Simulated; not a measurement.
# InAs (F-43m): free strain along [001] against strain, fitted and tested on a withheld row

The database entry behind the starting cell differs from later determinations by our own check (about 0.4 % short), so it need not match the best structure at ambient conditions.

System: InAs (F-43m), 1 As and 1 In in the cell. From the study “InAs (F-43m) under uniaxial strain along [110]”.

Method: DFT PBEsol, scalar-relativistic, plane waves, PAW; PAW set soft_1. Settings shared by all rows: cutoff 420 eV, 12×12×12 k-mesh, Gaussian occupations. The PAW files were made for PBE; the program adapts parts of them to the functional of the run, but their partial waves stay those of PBE, an approximation that was not tested in this session. Only the zone centre was solved, so an instability at another wavevector cannot show here. The k mesh is shifted off Γ, so the gap on the mesh misses a band edge that lies there. The shift also lowers the symmetry that the program can use, which splits degenerate modes slightly; labels are left out.

Stress is positive in compression; energies are extrapolated to zero smearing, and E0 is that at rest; the edges not held and the atoms are relaxed in each cell; all runs use 12×12×12 k points and Gaussian smearing of 0.015 eV.

Computed values, one withheld:

| strain (%) | free strain along [001] (%) |
| --- | --- |
| -4 | ? |
| -3 | 1.609 |
| -2 | 1.082 |
| -1 | 0.542 |
| 0 | 0.000 |
| 1 | -0.557 |
| 2 | -1.126 |
| 3 | -1.706 |
| 4 | -2.303 |

**Question.** Fit the rows given and predict the free strain along [001] at strain = -4 %.

**Law.** A free edge answers a strain in proportion at first, so a cubic holds the ratio and its change. In symbols, y = c0 + c1 x + c2 x² + c3 x³, both in %, with free strain along [001] in %.

**Fit.** Least squares on 8 rows gives c0 = -0.0012749, c1 = -0.55045, c2 = -0.0052576 and c3 = -2.4495e-4.

| strain (%) | computed | fit | computed − fit |
| --- | --- | --- | --- |
| -3 | 1.609 | 1.6094 | -0.0004 |
| -2 | 1.082 | 1.0806 | 0.0014 |
| -1 | 0.542 | 0.5442 | -0.0022 |
| 0 | 0.000 | -0.0013 | 0.0013 |
| 1 | -0.557 | -0.5572 | 0.0002 |
| 2 | -1.126 | -1.1252 | -0.0008 |
| 3 | -1.706 | -1.7066 | 0.0006 |
| 4 | -2.303 | -2.3029 | -0.0001 |

At zero strain the ratio is −c1 = 0.55, the Poisson ratio for this pair of directions.

**Prediction.** At strain = -4 % the law predicts 2.1321 %. The computed value is 2.133 %, 0.0009 above the prediction (under 0.1 % of it). The row lies beyond the fitted rows, so this is an extrapolation. The miss is about equal to the rms residual of the fit, 0.0011.

Measured cost of this study's runs, whether or not they are used above (PBEsol, InAs, 2 atoms, k-mesh 12×12×12, cutoff 420 eV), all on 4 threads of Arm Neoverse V1, shared host:

| run | runs | wall time |
| --- | --- | --- |
| cell relaxation | 10 | 8.4 to 59 s each |
| DFPT phonons | 9 | 37 s to 1.7 min each |

[Hosts, paths, dates, database ids (printed as entryN), source tags and the programs' standing remarks are cut or masked in the printed files.]
